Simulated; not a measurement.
# Se_Cd in CdSe (P6_3mc), charge +2

How does the lattice of CdSe (P6_3mc) respond to Se_Cd at charge +2, and which states lie at the filling edge? The model is a cell of 72 host atoms with 1 Cd taken out and 1 Se put in.

Method: plane-wave PAW DFT, r2SCAN and PBEsol; relaxation and single points of a defect supercell at fixed charge in a uniform background.

## Step 1: The structure

The cell holds 72 atoms: 35 Cd and 37 Se. Its edges and angles: a = 13.023 Å, b = 13.023 Å, c = 14.159 Å, α = 90.0°, β = 90.0°, γ = 120.0°. It derives from CdSe (space group P6_3mc). Nearest the centre at fractional (0.444, 0.556, 0.500): Se37 at 0.00 Å, Se12 at 2.66 Å, Se44 at 2.66 Å, Se36 at 2.66 Å, Se39 at 2.66 Å, Cd14 at 4.34 Å, Cd46 at 4.34 Å, Cd10 at 4.34 Å. The cell carries charge +2.

As a file:

```xyz
72
Lattice="13.0227 0.0000 0.0000 -6.5113 11.2780 0.0000 0.0000 0.0000 14.1593" Properties=species:S:1:pos:R:3 pbc="T T T"
Cd    0.0000    2.5062    0.0004
Cd    2.1704    1.2531    3.5402
Se    0.0000    2.5062    2.6615
Se    2.1704    1.2531    6.2014
Cd    0.0000    2.5062    7.0801
Cd    2.1704    1.2531   10.6199
Se    0.0000    2.5062    9.7412
Se    2.1704    1.2531   13.2810
Cd   -2.1704    6.2655    0.0004
Cd    0.0000    5.0124    3.5402
Se   -2.1704    6.2655    2.6615
Se    0.0000    5.0124    6.2014
Cd   -2.1704    6.2655    7.0801
Cd    0.0000    5.0124   10.6199
Se   -2.1704    6.2655    9.7412
Se    0.0000    5.0124   13.2810
Cd   -4.3409   10.0249    0.0004
Cd   -2.1704    8.7718    3.5402
Se   -4.3409   10.0249    2.6615
Se   -2.1704    8.7718    6.2014
Cd   -4.3409   10.0249    7.0801
Cd   -2.1704    8.7718   10.6199
Se   -4.3409   10.0249    9.7412
Se   -2.1704    8.7718   13.2810
Cd    4.3409    2.5062    0.0004
Cd    6.5113    1.2531    3.5402
Se    4.3409    2.5062    2.6615
Se    6.5113    1.2531    6.2014
Cd    4.3409    2.5062    7.0801
Cd    6.5113    1.2531   10.6199
Se    4.3409    2.5062    9.7412
Se    6.5113    1.2531   13.2810
Cd    2.1704    6.2655    0.0004
Cd    4.3409    5.0124    3.5402
Se    2.1704    6.2655    2.6615
Se    4.3409    5.0124    6.2014
Se    2.1704    6.2655    7.0801
Cd    4.3409    5.0124   10.6199
Se    2.1704    6.2655    9.7412
Se    4.3409    5.0124   13.2810
Cd    0.0000   10.0249    0.0004
Cd    2.1704    8.7718    3.5402
Se    0.0000   10.0249    2.6615
Se    2.1704    8.7718    6.2014
Cd    0.0000   10.0249    7.0801
Cd    2.1704    8.7718   10.6199
Se    0.0000   10.0249    9.7412
Se    2.1704    8.7718   13.2810
Cd    8.6818    2.5062    0.0004
Cd   10.8522    1.2531    3.5402
Se    8.6818    2.5062    2.6615
Se   10.8522    1.2531    6.2014
Cd    8.6818    2.5062    7.0801
Cd   10.8522    1.2531   10.6199
Se    8.6818    2.5062    9.7412
Se   10.8522    1.2531   13.2810
Cd    6.5113    6.2655    0.0004
Cd    8.6818    5.0124    3.5402
Se    6.5113    6.2655    2.6615
Se    8.6818    5.0124    6.2014
Cd    6.5113    6.2655    7.0801
Cd    8.6818    5.0124   10.6199
Se    6.5113    6.2655    9.7412
Se    8.6818    5.0124   13.2810
Cd    4.3409   10.0249    0.0004
Cd    6.5113    8.7718    3.5402
Se    4.3409   10.0249    2.6615
Se    6.5113    8.7718    6.2014
Cd    4.3409   10.0249    7.0801
Cd    6.5113    8.7718   10.6199
Se    4.3409   10.0249    9.7412
Se    6.5113    8.7718   13.2810
```

Known beforehand: the electronic dielectric constant, (8.02, 8.02, 8.09), and the static one, (11.43, 11.43, 12.09), computed on the host (DFPT, PBEsol, on the r2SCAN cell), and a cell off the functional's own equilibrium shifts the ionic part.

The cell's shortest repeat is 13.0 Å.

## Step 2: Relaxation, r2SCAN

Each atom starts 0.05 Å or so off its site in a random direction: a symmetric start keeps its symmetry, and would miss off-centre moves and Jahn–Teller distortions. Forces are taken at one point at (¼, ¼, ¼). The cell holds 2 electrons fewer than the neutral one, with a uniform background that keeps it neutral on the whole.

Input file qp2.relax/input.yaml:

```yaml
crystal:
  lattice:
    - [4.34089839, 0.0, 0.0]
    - [-2.17044919, 3.75932828, 0.0]
    - [0.0, 0.0, 7.07966347]
  atoms:
    - { symbol: Cd, position: [0.33333333, 0.66666667, 5.722e-05] }
    - { symbol: Cd, position: [0.66666667, 0.33333333, 0.50005722] }
    - { symbol: Se, position: [0.33333333, 0.66666667, 0.37594278] }
    - { symbol: Se, position: [0.66666667, 0.33333333, 0.87594278] }
  supercell: [3, 3, 2]
  defects: [{ substitution: { at: 36, symbol: Se } }]
total_charge: 2
basis:
  ecutwfc: 500
  xc_grid: 2
hamiltonian:
  xc: r2scan
  pseudopotentials: { kind: paw, paw: { folder: soft_1 } }
kpoints:
  mp_grid: { grid: [1, 1, 1], shift: [0.25, 0.25, 0.25] }
scf:
  occupations: { method: fixed }
  max_iter: 100
output:
  forces: true
  charged_corrections:
    epsilon: [8.02, 8.02, 8.09]
    static_epsilon: [11.43, 11.43, 12.09]
relax:
  f_tol: 0.02
  max_steps: 80
  random_displacement: { amplitude: 0.05, seed: 1968 }
checkpoint:
  write: "../qp2.relax.run"
  compress: false
  write_wavefunctions: true
  write_every: 100000
```

Command:

```bash
$ dft run input.yaml --threads 32 --pin off --max-ram 56524MiB --backend cuda --events-out ev --progress --plain --runs-dir out --max-vram 78GiB
```

The program printed:

```text
Engine: dft, aarch64-unknown-linux-gnu
[...]
Pseudopotential: Cd, paw, valence charge 20, recommended cutoff 500 eV (meta_gga), soft_1/Cd.paw
Pseudopotential: Se, paw, valence charge 16, recommended cutoff 500 eV (meta_gga), soft_1/Se.paw
Functional definition: r2SCAN
[...]
Crystal: 72 atoms, lattice volume = 2079.577 Å³
Basis set: ecut = 500 eV, 52785 PW (Γ), exchange–correlation on 192×192×216 points (8 copies of the dense FFT grid, shifted against one another)
Bands: 774, of which v1, the nominal top of the filled ones, is band 645 counted from 1 (644 counted from 0)
[...]
k-points: 1
[...]
Functional: x = r2scan, c = r2scan; τ floored in thin density (d = 2e-4 eV/Å³)
[...]
SCF iter   2: F=—  HF=-492146.586420 eV  |F-HF|=—  |Δ(HF+E_count)|=    2.84e1  Δρ=2.00e-2  dr2=7.49e0  dr2_τ=7.12e-1  ethr=3.10e-3  ⟨swp⟩=5.0  Hψ=1376  notcnv=0  defer=126
[...]
SCF 1 converged in 10 iterations: F = -492145.676694 eV  dr2 = 1.42e-6
[...]
relax step   1: F+E_penalty+E_count = -492145.67669372 eV  Δ(F+E_penalty+E_count) = +0.000e0 eV  max|allowed force component| = 6.829e-1 eV/Å  Δτ_max = 0.0000 Å  (10 SCF iters, dr2 threshold 1.00e-5 e [...]
[...]
SCF iter   2: F=—  HF=-492146.168605 eV  |F-HF|=—  |Δ(HF+E_count)|=    1.04e1  Δρ=4.88e-3  dr2=2.54e-1  dr2_τ=2.84e-2  ethr=1.94e-4  ⟨swp⟩=3.0  Hψ=1299  notcnv=0  defer=127
[...]
SCF iter   8: F=-492146.233127 eV  HF=-492146.233131 eV  |F-HF|=3.04e-6  |Δ(HF+E_count)|=   1.29e-6  Δρ=1.13e-5  dr2=5.39e-6  dr2_τ=1.80e-7  ethr=2.26e-9  ⟨swp⟩=4.0  Hψ=2568  notcnv=0
SCF 2 converged in 8 iterations: F = -492146.233127 eV  dr2 = 5.39e-6
[...]
relax step   8: F+E_penalty+E_count = -492146.53934213 eV  Δ(F+E_penalty+E_count) = -3.563e-4 eV  max|allowed force component| = 8.285e-3 eV/Å  Δτ_max = 0.0205 Å  (8 SCF iters, accepted)
[...]
SCF converged after 2 iterations
[...]
```

Wall time 17 s (1 × NVIDIA GB200 with 32 threads of Arm Neoverse V2, shared host); peak memory 3.9 GiB.

Relaxation path:

```tsv
step	energy less that of the first step (eV)	largest force component (eV/Å)
1	0.0000	0.6829
2	-0.5564	0.7448
3	-0.7198	0.6885
4	-0.8283	0.2463
5	-0.8557	0.0531
6	-0.8614	0.0309
7	-0.8623	0.0215
8	-0.8626	0.0083
```

The atoms that moved most (Å, from the sites as typed, ahead of the random displacement, the mean shift of all atoms taken out):

```tsv
atom	dx	dy	dz	length
Cd13	-0.112	0.099	0.069	0.165
Cd45	-0.139	0.040	0.069	0.160
Se12	0.067	0.109	0.035	0.133
Se44	-0.055	-0.113	0.035	0.130
Cd42	0.012	-0.044	-0.119	0.128
Cd10	0.046	0.009	-0.116	0.125
Cd34	0.054	-0.029	-0.080	0.101
Cd14	-0.083	-0.050	0.011	0.098
```

The largest force component ends at 0.0083 eV/Å, within the tolerance of 0.02 eV/Å. The energy fell by 0.86 eV, counted from the randomly displaced start.

Neighbours of Se37 at the end:

```tsv
atom	distance (Å)
Se44	2.526
Se12	2.526
Se39	2.621
Se36	2.723
Cd38	4.378
Cd46	4.387
Cd5	4.389
Cd14	4.390
Cd69	4.394
Cd10	4.405
Cd42	4.407
Cd61	4.420
Cd45	4.420
Cd29	4.428
Cd13	4.429
```

## Step 3: Single point on the relaxed structure

Defect states can disperse in a cell of this size, so the energy is taken again at a 2×2×2 shifted mesh, on the relaxed structure. This run also reports how far each state near the gap is spread.

The sampling is now a 2×2×2 shifted mesh.

Input file qp2.point/input.yaml:

```yaml
crystal:
  checkpoint: "../qp2.relax.run"
  host: checkpoint
total_charge: 2
basis:
  ecutwfc: 500
  xc_grid: 2
hamiltonian:
  xc: r2scan
  pseudopotentials: { kind: paw, paw: { folder: soft_1 } }
kpoints:
  mp_grid: { grid: [2, 2, 2], shift: [0.5, 0.5, 0.5] }
scf:
  occupations: { method: fermi_dirac, width: 0.01 }
  max_iter: 100
output:
  forces: true
  eigenvalues: true
  charged_corrections:
    epsilon: [8.02, 8.02, 8.09]
    static_epsilon: [11.43, 11.43, 12.09]
    defect_position: [0.444444, 0.555556, 0.500029]
  eigenstates: { localisation: true }
  populations: true
  band_densities: [{ bands: [v1, v1] }, { bands: [c1, c1] }]
  write_density: true
  write_potential: true
  volumetric_format: npy
  elf: true
checkpoint:
  read: "../qp2.relax.run"
  write: "../qp2.point.run"
  compress: false
  write_wavefunctions: false
  write_every: 100000
```

The program printed:

```text
crystal.checkpoint: the structure is that of <dir>, a `relax` run, at its step 8: its result, under r2scan at a charge of 2 e; 72 atoms read, 0 with a starting moment; crystal.structure_sha256 for thi [...]
[...]
Crystal: 72 atoms, lattice volume = 2079.577 Å³
Basis set: ecut = 500 eV, 52785 PW (Γ), exchange–correlation on 192×192×216 points (8 copies of the dense FFT grid, shifted against one another)
Bands: 774, of which v1, the nominal top of the filled ones, is band 645 counted from 1 (644 counted from 0)
[...]
SCF iter   2: F=—  HF=-492145.604181 eV  |F-HF|=—  |Δ(HF+E_count)|=   8.92e-3  Δρ=4.23e-4  dr2=3.86e-3  dr2_τ=6.11e-5  ethr=1.24e-6  ⟨swp⟩=2.0  Hψ=4044  notcnv=0
[...]
SCF iter   7: F=—  HF=-492145.618129 eV  |F-HF|=—  |Δ(HF+E_count)|=   5.38e-7  Δρ=2.46e-6  dr2=3.05e-7  dr2_τ=6.72e-9  ethr=1.00e-10  ⟨swp⟩=2.0  Hψ=5116  notcnv=0
SCF iter   8: F=-492145.618129 eV  HF=-492145.618129 eV  |F-HF|=5.82e-10  |Δ(HF+E_count)|=   4.86e-8  Δρ=9.85e-7  dr2=2.82e-8  dr2_τ=6.63e-10  ethr=7.75e-12  ⟨swp⟩=11.5  Hψ=31145  notcnv=0
SCF 1 converged in 8 iterations: F = -492145.618129 eV  dr2 = 2.82e-8
[...]
SCF converged after 8 iterations
[...]
--- Löwdin populations: 72 sites ---
[...]
spilling = 0.004731 (of n_electrons = 1290.000000)
--- Band densities, each state counted as filled ---
[...]
```

It took 13 s on 1 × NVIDIA GB200 with 32 threads; peak memory 6 GiB.

Under r2SCAN at a 2×2×2 shifted mesh the largest force component on this structure is 0.07 eV/Å.

From eigenstates.tsv, first k-point; energies on the run's zero. The participation number counts the atoms that a state is spread over, of 72; bands count from 0.

```tsv
spin	band	energy (eV)	occupation	participation	largest share on	share
both	639	6.125	2.00	42.6	Se3	0.05
both	640	6.173	2.00	40.4	Se24	0.05
both	641	6.196	2.00	41.2	Se40	0.06
both	642	6.221	2.00	42.2	Se64	0.04
both	643	6.343	2.00	45.3	Se19	0.04
both	644	6.406	2.00	38.8	Se56	0.05
both	645	7.473	0.00	5.7	Se37	0.33
both	646	7.789	0.00	5.5	Se37	0.35
both	647	7.855	0.00	5.3	Se37	0.35
both	648	8.959	0.00	70.6	Cd69	0.02
both	649	9.508	0.00	60.0	Cd45	0.03
```

Under r2SCAN at the first k-point of a 2×2×2 shifted mesh, the highest filled state is spread over 39 of 72 atoms, and the lowest empty one, 1.07 eV above it, is spread over 6 of 72 atoms.

## Step 4: Single point, PBEsol

PBEsol on the same structure is run to see how far the result rests on the functional, though not on the errors that semilocal functionals share; the sampling changes too, to one point at (¼, ¼, ¼), so differences hold both changes. This run also reports how far each state near the gap is spread.

The sampling is now one point at (¼, ¼, ¼).

Input file qp2.pbesol/input.yaml:

```yaml
crystal:
  checkpoint: "../qp2.relax.run"
  host: checkpoint
total_charge: 2
basis:
  ecutwfc: 420
  xc_grid: 2
hamiltonian:
  xc: pbesol
  pseudopotentials: { kind: paw, paw: { folder: soft_1 }, xc_functional: pbe }
kpoints:
  mp_grid: { grid: [1, 1, 1], shift: [0.25, 0.25, 0.25] }
scf:
  occupations: { method: fermi_dirac, width: 0.01 }
  max_iter: 100
output:
  forces: true
  eigenvalues: true
  charged_corrections:
    epsilon: [8.02, 8.02, 8.09]
    static_epsilon: [11.43, 11.43, 12.09]
    defect_position: [0.444444, 0.555556, 0.500029]
  eigenstates: { localisation: true }
  populations: true
checkpoint:
  write: "../qp2.pbesol.run"
  compress: false
  write_wavefunctions: false
  write_every: 100000
```

The program printed:

```text
[...]
Crystal: 72 atoms, lattice volume = 2079.577 Å³
Basis set: ecut = 420 eV, 40691 PW (Γ), exchange–correlation on 180×180×192 points (8 copies of the dense FFT grid, shifted against one another)
Bands: 774, of which v1, the nominal top of the filled ones, is band 645 counted from 1 (644 counted from 0)
[...]
SCF iter   2: F=—  HF=-487196.235731 eV  |F-HF|=—  |Δ(HF+E_count)|=    3.31e1  Δρ=1.80e-2  dr2=6.09e0  ethr=3.10e-3  ⟨swp⟩=5.0  Hψ=1414  notcnv=0  defer=123
[...]
SCF iter  12: F=—  HF=-487193.997354 eV  |F-HF|=—  |Δ(HF+E_count)|=   1.66e-6  Δρ=2.05e-6  dr2=1.70e-7  ethr=9.97e-11  ⟨swp⟩=2.0  Hψ=1143  notcnv=0  defer=125
SCF iter  13: F=-487193.997354 eV  HF=-487193.997354 eV  |F-HF|=1.83e-8  |Δ(HF+E_count)|=   2.51e-7  Δρ=7.18e-7  dr2=2.06e-8  ethr=7.75e-12  ⟨swp⟩=12.0  Hψ=4582  notcnv=0
SCF 1 converged in 13 iterations: F = -487193.997354 eV  dr2 = 2.06e-8
[...]
SCF converged after 13 iterations
Free energy (F): -487193.997354 eV
[...]
--- Löwdin populations: 72 sites ---
[...]
spilling = 0.005300 (of n_electrons = 1290.000000)
[...]
```

It took 4.4 s on 1 × NVIDIA GB200 with 32 threads; peak memory 2.1 GiB; 29 s of CPU time.

Under PBEsol at one point at (¼, ¼, ¼) the largest force component on this structure is 0.07 eV/Å.

Under PBEsol at one point at (¼, ¼, ¼), the highest filled state is spread over 40 of 72 atoms, and the lowest empty one, 0.93 eV above it, is spread over 6 of 72 atoms.

From the caveats of place-levels on the r2SCAN run of this state at a 2×2×2 shifted mesh, each cut to its opening words:

- charge +2: it parts from the run that its charge is read beside by 2 carriers, of which the mean alone is read, by its potential at epsilon [8.02, 8.02, 8.09], taken for [...]

## Step 5: Outcome

* charge: +2
* total moment: none, the run has no spin polarisation
* energy gained in the first finished relaxation of this state as set up: 0.86 eV, from the randomly displaced start
* largest displacement from the ideal sites (r2SCAN): 0.16 Å
* neighbours of Se37 (r2SCAN): Se 2.53, Se 2.53, Se 2.62, Se 2.72, Cd 4.38, Cd 4.39, Cd 4.39, Cd 4.39, Cd 4.39, Cd 4.40, Cd 4.41, Cd 4.42, Cd 4.42, Cd 4.43 Å
* move of Se37 off its site: 0.03 Å
* highest filled state at the first k-point (r2SCAN, 2×2×2 shifted mesh): spread over 39 of 72 atoms
* lowest empty state at the first k-point (r2SCAN, 2×2×2 shifted mesh): 1.07 eV above it, spread over 6 of 72 atoms
* highest filled state at the first k-point (PBEsol, one point at (¼, ¼, ¼)): spread over 40 of 72 atoms
* lowest empty state at the first k-point (PBEsol, one point at (¼, ¼, ¼)): 0.93 eV above it, spread over 6 of 72 atoms

**Reading.** At charge +2 the cell relaxes by 0.86 eV from its start (a figure that depends in part on that start) in its first finished relaxation; after the last one (r2SCAN) atoms stand up to 0.16 Å from the ideal sites; at the first k-point (r2SCAN, 2×2×2 shifted mesh) the highest filled state is spread over 39 of 72 atoms and the lowest empty one lies 1.07 eV above it. place-levels (r2SCAN) holds charge +2 at 0 μB, and puts (+2/+1) at -0.01 eV above the valence top, with a gap of 1.10 eV. The energy fell by 0.863 eV from the randomly displaced start; against the sites as typed, Cd13 ends farthest off, by 0.16 Å, once the mean shift is taken out. Against a neutral run at the same places, place-levels reads the difference in charge as narrow (1.43 Å where it is widest against the cell, wide from 1.95 Å); the carrier so read can be that of either run. What this leaves open (r2SCAN results): r2SCAN makes the gap too small and tends to spread out bound carriers; spin–orbit coupling, which can matter with heavy atoms, is left out.

[Logs are printed without paths, hosts, clocks, repeated set-up lines and the standing remarks that a program may print on its own settings, such as how far it seeks lower states.]

[Hosts, paths, dates, database ids (printed as entryN), source tags and the programs' standing remarks are cut or masked in the printed files.]

[A defect's name tells the site on which it was built; relaxed atoms can leave that site.]

[For some hosts the program warned that the k-mesh of the response run may be too coarse for force constants and the static dielectric constant; such warnings are not shown here.]
